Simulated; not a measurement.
# The self-interstitial Mo_i (8-fold void) in Na2MoO4 (Fd-3m) at charge 0, part 2 of 2

Wanted: the geometry of Mo_i (8-fold void) at charge 0 in Na2MoO4 (Fd-3m), and the states that it brings. We take a cell of 56 host atoms with 1 Mo put in.

Plane-wave PAW DFT, PBEsol; relaxation and single points of a defect supercell.

So far: The starting structure; Geometry, PBEsol.

**2. Geometry, PBEsol (continued)**

Level of this step: plane-wave PAW DFT, PBEsol; relaxation of all atoms of a defect supercell.

Relaxation path (22 of 40):

| step | energy less that of the first step (eV) | largest force component (eV/Å) |
| --- | --- | --- |
| 1 | 0.0000 | 5.0172 |
| 3 | -7.4428 | 1.0075 |
| 5 | -8.2136 | 0.4842 |
| 7 | -8.3185 | 0.1550 |
| 8 | -8.3292 | 0.0515 |
| 10 | -8.3341 | 0.0351 |
| 12 | -8.3375 | 0.0406 |
| 14 | -8.3431 | 0.0888 |
| 16 | -8.3117 | 0.3779 |
| 18 | -8.4011 | 0.2080 |
| 20 | -8.5260 | 0.6563 |
| 21 | -8.6351 | 1.1281 |
| 23 | -9.1769 | 0.8884 |
| 25 | -9.7524 | 1.4591 |
| 27 | -10.4885 | 0.6003 |
| 29 | -11.3844 | 1.1598 |
| 31 | -12.1252 | 1.1988 |
| 33 | -12.6565 | 0.7759 |
| 34 | -12.6747 | 0.9114 |
| 36 | -12.7302 | 0.1160 |
| 38 | -12.7332 | 0.0232 |
| 40 | -12.7340 | 0.0181 |

Relaxation steps 5, 16, 35, 39 were tried and not accepted.

The atoms that moved most (Å, from the sites as typed, ahead of the random displacement, the mean shift of all atoms taken out):

| atom | dx | dy | dz | length |
| --- | --- | --- | --- | --- |
| Mo57 | -2.431 | 0.475 | 0.487 | 2.525 |
| Na12 | 0.521 | -0.487 | 0.021 | 0.713 |
| Na15 | 0.508 | 0.027 | -0.476 | 0.697 |
| Mo19 | -0.339 | 0.057 | 0.061 | 0.350 |
| O55 | 0.217 | 0.175 | 0.151 | 0.317 |
| O46 | 0.281 | 0.017 | -0.086 | 0.294 |
| O41 | 0.273 | -0.085 | 0.013 | 0.286 |
| O29 | -0.197 | 0.110 | 0.108 | 0.250 |

The largest force component ends at 0.0181 eV/Å, within the tolerance of 0.02 eV/Å. The energy fell by 12.73 eV, counted from the randomly displaced start.

Neighbours of Mo57 at the end:

```csv
atom,distance (Å)
O55,1.921
O35,1.951
O40,1.954
Mo19,2.523
Mo23,2.619
O28,2.654
Na15,2.852
Na12,2.854
```

**3. Levels and charges at this geometry**

Defect states can disperse in a cell of this size, so the energy is taken again at a 2×2×2 shifted mesh, on the relaxed structure. This run also reports how far each state near the gap is spread, and the spin density at the nuclei.

The sampling is now a 2×2×2 shifted mesh.

q0_M2.point/input.yaml

```yaml
crystal:
  checkpoint: "../q0_M2.relax.run"
  host: checkpoint
basis:
  ecutwfc: 420
  xc_grid: 2
hamiltonian:
  xc: pbesol
kpoints:
  mp_grid: { grid: [2, 2, 2], shift: [0.5, 0.5, 0.5] }
magnetization:
  spin_polarized: true
  initial_magnetization: 2
  spin_locking: { lock_magnetization: hard }
scf:
  occupations: { method: fermi_dirac, width: 0.01 }
  max_iter: 100
output:
  forces: true
  eigenvalues: true
  charged_corrections:
    epsilon: 2.94
    static_epsilon: 6.43
    defect_position: [0.0, 1.0, 0.0]
  eigenstates: { localisation: true }
  populations: true
  efg: {}
  band_densities: [{ bands: [v1, v1] }, { bands: [c1, c1] }]
  write_density: true
  write_potential: true
  volumetric_format: npy
checkpoint:
  read: "../q0_M2.relax.run"
  write: "../q0_M2.point.run"
  compress: false
  write_wavefunctions: false
  write_every: 100000
```

Launch:

```bash
dft run input.yaml --threads 4 --pin off --max-ram 7536MiB --backend cpu --events-out ev --progress --plain --runs-dir out
```

Numbers of over 12 decimals in the logs are rounded to 6 here.

Log:

```text
[...]
crystal.checkpoint: the structure is that of <dir>, a `relax` run, at its step 40: its result, under pbesol at a charge of 0 e; 57 atoms read, 0 with a starting moment; crystal.structure_sha256 for this input is
Mo: output.efg is read without spin–orbit coupling, which moves field gradients at and beside such atoms by some per cent and up to a factor of two; PAW files take it under magnetization.noncollinear and magnetization.spin_orbit
[...]
Crystal: 57 atoms, lattice volume = 750.032 Å³
Basis set: ecut = 420 eV, 14771 PW (Γ), exchange–correlation on 128×128×128 points (8 copies of the dense FFT grid, shifted against one another)
Bands: 289, of which v1, the nominal top of the filled ones, is band 231 counted from 1 (230 counted from 0)
Symmetry: 1 space group operations
[...]
k-points: 4 of 8 (time reversal used)
[...]
Stability of the state it starts from, as read at its close in the collinear treatment: not read negative (Ritz values of 1 − χ₀K, real part plus size of imaginary part, from 1.0 to 1.1, by its mixing steps under no symmetry); [...]
Starting moments: Σ|m| = 2 μB on 57 of 57 sites; this step starts from the density that it was given
[...]
iter 1 solved again at ethr=9.14e-8 eV; its pass at ethr=3.10e-3 eV (dr2=4.22e-4 eV) is discarded
[...]
SCF iter   6: F=-85667.581891 eV  HF=-85667.581891 eV  |F-HF|=1.12e-8  |Δ(HF+E_count)|=   4.33e-8  Δρ=1.55e-6 (↑1.48e-6 ↓1.55e-6)  dr2=7.02e-8  dr2_m=1.59e-9  M=2.000 μB ∫|m|=2.164 μB  ethr=2.16e-11  ⟨swp⟩=5.0  Hψ=11946  notcnv=0
SCF 1 converged in 6 iterations: F = -85667.581891 eV  dr2 = 7.02e-8
[...]
SCF converged after 6 iterations
[...]
Magnetization: 2.0000 μB (232.0000 up, 230.0000 down)
Absolute magnetization: 2.1801 μB (∫|ρ↑−ρ↓|, with the PAW one-centre terms)
[...]
Per-site moments (μB) at R_I (Å): [(0.00056846, 0.902410), (3.403502723738421e-5, 0.964342), (0.000668824, 0.943766), [... 54 left out ...]
Free energy (F): -85667.581891 eV
[...]
Internal energy: -85667.581891 eV  (E = F + TS)
E sigma→0 (E₀):  -85667.581891 eV
Fermi energy:    8.320737 (↑ 8.572928, ↓ 8.010334) eV
[...]
--- Forces (eV/Å), atoms counted from 1 ---
  atom   1  Na     0.00052997     0.00199275     0.00189749
  atom   2  Na     0.00150726     0.00232786     0.00218755
  [... 3 atoms left out ...]
  atom   6  Na    -0.00029966    -0.00067073     0.00053956
  [... 5 atoms left out ...]
  atom  12  Na     0.00105574     0.00299887     0.00694356
  [... 2 atoms left out ...]
  atom  15  Na     0.00209794     0.00397794     0.00152739
  [... 12 atoms left out ...]
  atom  28  O      0.00645479     0.00316119     0.00223925
  [... 12 atoms left out ...]
  atom  41  O      0.00362303     0.00208866    -0.00099099
  [... 4 atoms left out ...]
  atom  46  O      0.00254037    -0.00005945     0.00012507
  [... 5 atoms left out ...]
  atom  52  O     -0.00204161    -0.00337741    -0.00141552
  [... 2 atoms left out ...]
  atom  55  O      0.00539549    -0.01326186    -0.00668408
  [... 1 atom left out ...]
  atom  57  Mo     0.00078686     0.00354869    -0.00157941
  max |Σ_I F_I| component: 7.36e-5 eV/Å
--- PAW observables at the nuclei: V_zz in 10²¹ V/m², potentials from the cell's mean, atoms counted from 1 ---
  atom   1  Na V_zz =    -1.669654   η = 0.7239   by run symmetry: allowed
            electrostatic potential = -979.883694 V   contact ρ = 5876.356905 e/Å³   contact ρ_s (e/Å³): all electrons -0.014024, valence -0.012973
  [... 8 lines on atoms farther from the defect left out ...]
  atom   6  Na V_zz =    +1.047854   η = 0.5475   by run symmetry: allowed
[...]
atom  12  Na V_zz =    -0.886992   η = 0.2755   by run symmetry: allowed
[...]
atom  15  Na V_zz =    -0.867714   η = 0.2617   by run symmetry: allowed
[...]
atom  28  O  V_zz =    +2.630773   η = 0.4991   by run symmetry: allowed
[...]
atom  41  O  V_zz =    +2.096856   η = 0.5325   by run symmetry: allowed
[...]
atom  46  O  V_zz =    +2.091751   η = 0.5617   by run symmetry: allowed
[...]
atom  52  O  V_zz =    +2.137455   η = 0.0674   by run symmetry: allowed
[...]
atom  55  O  V_zz =    -3.469218   η = 0.2268   by run symmetry: allowed
[...]
atom  57  Mo V_zz =   -21.251269   η = 0.2745   by run symmetry: allowed
[...]
--- Band table (eV; the first three rows and the last of 8) ---
[...]
[... further k-points left out ...]
--- Löwdin populations: 57 sites ---
  site symbol       q [e]    m [muB]
     0     Na      8.2723     0.0011
     1     Na      8.2552     0.0001
  [... 3 atoms left out ...]
     5     Na      8.2612     0.0008
  [... 5 atoms left out ...]
    11     Na      8.2765     0.0259
  [... 2 atoms left out ...]
    14     Na      8.2758     0.0251
  [... 12 atoms left out ...]
    27      O      6.7390     0.0101
  [... 12 atoms left out ...]
    40      O      6.7157     0.0014
  [... 4 atoms left out ...]
    45      O      6.7155     0.0014
  [... 5 atoms left out ...]
    51      O      6.7259     0.0011
  [... 2 atoms left out ...]
    54      O      6.6586     0.0403
  [... 1 atom left out ...]
    56     Mo     13.3628     1.4960
  spilling = 0.004671 (of n_electrons = 462.000000)
--- Band densities, each state counted as filled ---
  window                                       electrons  max residual (eV)  cut levels
  bands: [v1, v1]                    1.000000 + 1.000000             2.0e-5           0
  bands: [c1, c1]                    1.000000 + 1.000000             2.4e-5           0
```

It took 2.2 min on 4 threads of Arm Neoverse V1, shared host; peak memory 4.3 GiB; 8.2 min of CPU time.

Reading the cycles: dr2 is the Hartree energy of the density residual (eV), the measure of convergence; HF is the Harris–Foulkes estimate of the energy, which meets the free energy F at convergence.

Under PBEsol at a 2×2×2 shifted mesh the largest force component on this structure is 0.02 eV/Å.

From eigenstates.tsv, first k-point; energies on the run's zero. The participation number counts the atoms that a state is spread over, of 57; bands count from 0.

```
spin  band  energy (eV)  occupation  participation  largest share on  share
down   224        4.624        1.00           15.4               O49   0.17
down   225        4.677        1.00            7.4               O43   0.23
down   226        4.992        1.00            3.9               O27   0.48
down   227        5.122        1.00            2.6               O27   0.60
down   228        7.103        1.00            4.1              Mo19   0.38
down   229        7.460        1.00            5.0              Mo57   0.34
down   230        8.563        0.00            5.0              Mo57   0.41
down   231        8.843        0.00            8.4              Mo57   0.30
down   232        9.110        0.00           14.3              Mo22   0.14
down   233        9.124        0.00           17.4              Mo24   0.14
down   234        9.152        0.00           16.0              Mo22   0.12
  up   226        4.976        1.00            4.1               O27   0.47
  up   227        5.112        1.00            2.6               O27   0.60
  up   228        6.796        1.00            4.2              Mo57   0.36
  up   229        7.165        1.00            5.0              Mo57   0.37
  up   230        7.496        1.00            2.7              Mo57   0.60
  up   231        8.080        1.00            5.1              Mo57   0.40
  up   232        9.075        0.00           17.1              Mo19   0.14
  up   233        9.099        0.00           14.3              Mo24   0.15
  up   234        9.125        0.00           16.2              Mo22   0.12
  up   235        9.166        0.00           18.6              Mo21   0.12
  up   236        9.172        0.00           15.2              Mo24   0.14
```

Under PBEsol at the first k-point of a 2×2×2 shifted mesh, the highest filled state is spin up, spread over 5 of 57 atoms, and the lowest empty one, 0.48 eV above it, is spin down, spread over 5 of 57 atoms.

Löwdin populations of the atoms near the centre, and their excess over far atoms of the same element, which can also hold differences between inequivalent host sites (the log counts sites from 0):

```
atom  distance from the centre (Å)  electrons  excess
 Na1                          1.94      8.272   0.014
 O28                          2.05      6.739   0.037
Na15                          2.08      8.276   0.017
Na12                          2.09      8.277   0.018
 Na6                          2.10      8.261   0.003
 O55                          2.25      6.659  -0.043
 O41                          2.28      6.716   0.014
 O46                          2.28      6.716   0.013
```

The largest moments in the atoms' spheres: Mo57 0.68, O35 0.05, O40 0.05, O55 0.03, O47 0.02, O43 0.02 μB.

Contact couplings A = (2/3) μ0 ge μB gN μN ρs / (2S h), for each element's most abundant magnetic isotope:

```
atom  isotope  distance from the centre (Å)  contact spin density (e/Å³)  A (MHz)
Mo57     95Mo                          2.52                         4.08    -88.5
Na12     23Na                          2.09                        0.500     43.8
Na15     23Na                          2.08                        0.494     43.3
 O28      17O                          2.05                        0.483    -21.7
Mo19     95Mo                          4.21                        0.458     -9.9
 O40      17O                          3.88                        0.189     -8.5
 O35      17O                          3.86                        0.188     -8.4
Mo23     95Mo                          4.14                       -0.232      5.0
Mo24     95Mo                          3.86                        0.170     -3.7
 O52      17O                          3.67                       0.0589     -2.6
```

Spin density in the ac plane at fractional y = 0.000, through the centre, with atoms of Mo within 0.45 Å of it.

Ten even steps from '0' (-0.01 e/Å³) to '9' (0.44 e/Å³), each cell a mean:
```
0000000000000000133111100
0000000000000000011110000
0000000000000000000000000
0000000000000000000000000
0000000000000000000000000
0000000000000000000000000
0000000000000000000000000
0000000000000000000000000
0000000000000000000000000
0000000000000000000000000
0000000000000000000000000
0000000000000000000000000
0000000000000000000000000
0000000000000000000000000
0000000000000000000000000
0000000000000000000000000
0000000000000000000000000
0000000000000000000000000
0000000000000000000000000
0000000000000000011000000
0000000000000000121111100
0000000000000000123652100
0000000000000000027973100
0000000000000000167232100
```
Columns run along a (9.1 Å), rows up along c (9.1 Å). Atoms in or near the plane, at fractional coordinates: Mo at (0.00, 0.49), Mo at (0.46, 0.01).

Valence density in the ac plane at fractional y = 0.000, through the centre, with atoms of Mo within 0.45 Å of it. It is the smooth field of the valence electrons, not physical close to the nuclei.

Ten steps, logarithmic in the rise over the least value, from '_' (0.0 e/Å³) to '@' (6.5 e/Å³), each cell a mean:
```
______________..--**%%@@@@%%++----++++++==::....__
______..........::==**####++------::--::::::::..__
____..::::......::--====--------::::....::::::..__
____..::::........::::::::..::::....__....::::....
______......____..........__......______........__
__________________________________________________
____....________________________..________________
....::::..______......________......______........
::------::..____........____....::....__..::----::
++====--::..____......________......__..::--====++
%%##++--::..____________________________..--==**%%
@@@@##--::______________________________..::==##@@
@@@@##==::..____________________________..::==%%@@
@@%%**==--..______....________....______..::==**%%
++++====--::____......______........____..::--==++
::------::..____......______........____..::::::::
....::::....______..______________________........
______..________________________..__________..____
________________......____....................____
______............::::....::::--------::........__
____....::......::------------====++**++--::....__
____............::==++##**++====++##%%%%++--::..__
______....____..--++%%@@@@##++==**%%@@%%**==::..__
______________..--##@@@@@@%%**==++##%%%%++--::..__
```
Columns run along a (9.1 Å), rows up along c (9.1 Å). Atoms in or near the plane, at fractional coordinates: Mo at (0.00, 0.49), Mo at (0.46, 0.01).

Electrostatic potential energy in the ac plane at fractional y = 0.000, through the centre, with atoms of Mo within 0.45 Å of it. With pseudopotentials it is smooth inside the atoms' cores, unlike the true potential.

Values in eV, 13 rows by 16 columns, each cell a mean:
```
  9   9   9  10  10   4 -25 -45 -31   0   4  -4  -2   7   9  10
  8   8   9  10  11  10   5   1   4   9  10  10  10  10   9   8
  9   9  10  10  11  11  11  11  11  11  11  11  11  10   9   8
 10  11  11  11  11  10  10  10  11  10  10  11  11  11  10  10
  6   8  11  11  10   9   8   9   9   9   9  10  11  11   9   7
-31  -8   7  11  11   9   8   9   9   9   9  10  11  10   1 -23
-53 -32   4  10  11  10   9   9   9   9   9  10  11   8 -11 -50
-35 -11   7  11  11   9   8   9   9   8   8   9  11  10   0 -27
  5   8  10  11  11   9   9  10  10   9   8   9  11  11   9   6
 11  11  11  11  11  11  11  11  11  11  10  10  10  11  11  11
 10   9   9  10  11  11  10   9  10  10   8   4   3   8  10  10
  9   8   8  10  11   7  -6 -20  -9   4  -7 -34 -30  -2   8   9
  9   9   9  10  10   1 -37 -53 -44  -4 -12 -44 -38  -4   8  10
```
Columns run along a (9.1 Å; values clipped at the 3rd and 97th percentile), rows up along c (9.1 Å). Atoms in or near the plane, at fractional coordinates: Mo at (0.00, 0.49), Mo at (0.46, 0.01).

**4. What came out**

```yaml
charge: 0
total_moment: 2.00 μB, locked in the input
energy_over_the_lowest_state_of_this_charge_uncorrected: 0.13 eV
energy_gained_in_the_first_finished_relaxation_of_this_state_as_set_up: 12.73 eV, from the start as set up
largest_displacement_from_the_places_given_at_the_start: 2.52 Å
neighbours_of_mo57: O 1.92, O 1.95, O 1.95, Mo 2.52, Mo 2.62, O 2.65 Å
highest_filled_state_at_the_first_k_point: spin up, spread over 5 of 57 atoms
lowest_empty_state_at_the_first_k_point: 0.48 eV above it, spin down, spread over 5 of 57 atoms
largest_contact_hyperfine_coupling: -89 MHz (95Mo, Mo57)
```

**Reading.** At charge 0 the cell relaxes by 12.73 eV from its start (a figure that depends in part on that start) in its first finished relaxation; after the last one (PBEsol) atoms stand up to 2.52 Å from the places given at the start; at the first k-point the highest filled state is spread over 5 of 57 atoms and the lowest empty one lies 0.48 eV above it. Another run of this charge, with another spin or start, lies 0.13 eV lower under PBEsol at a 2×2×2 shifted mesh, a margin that sampling or further relaxation can turn. The energy fell by 12.734 eV from the randomly displaced start; against the sites as typed, Mo57 ends farthest off, by 2.52 Å, once the mean shift is taken out. Mo57 ends 2.52 Å from where it was put, so the defect's name tells the start alone. Limits: PBEsol makes the gap too small and tends to spread out bound carriers.

[Logs are printed without paths, hosts, clocks, repeated set-up lines and the standing remarks that a program may print on its own settings, such as how far it seeks lower states.]

[Hosts, paths, dates, database ids (printed as entryN), source tags and the programs' standing remarks are cut or masked in the printed files.]

[A defect's name tells the site on which it was built; relaxed atoms can leave that site.]

[For some hosts the program warned that the k-mesh of the response run may be too coarse for force constants and the static dielectric constant; such warnings are not shown here.]
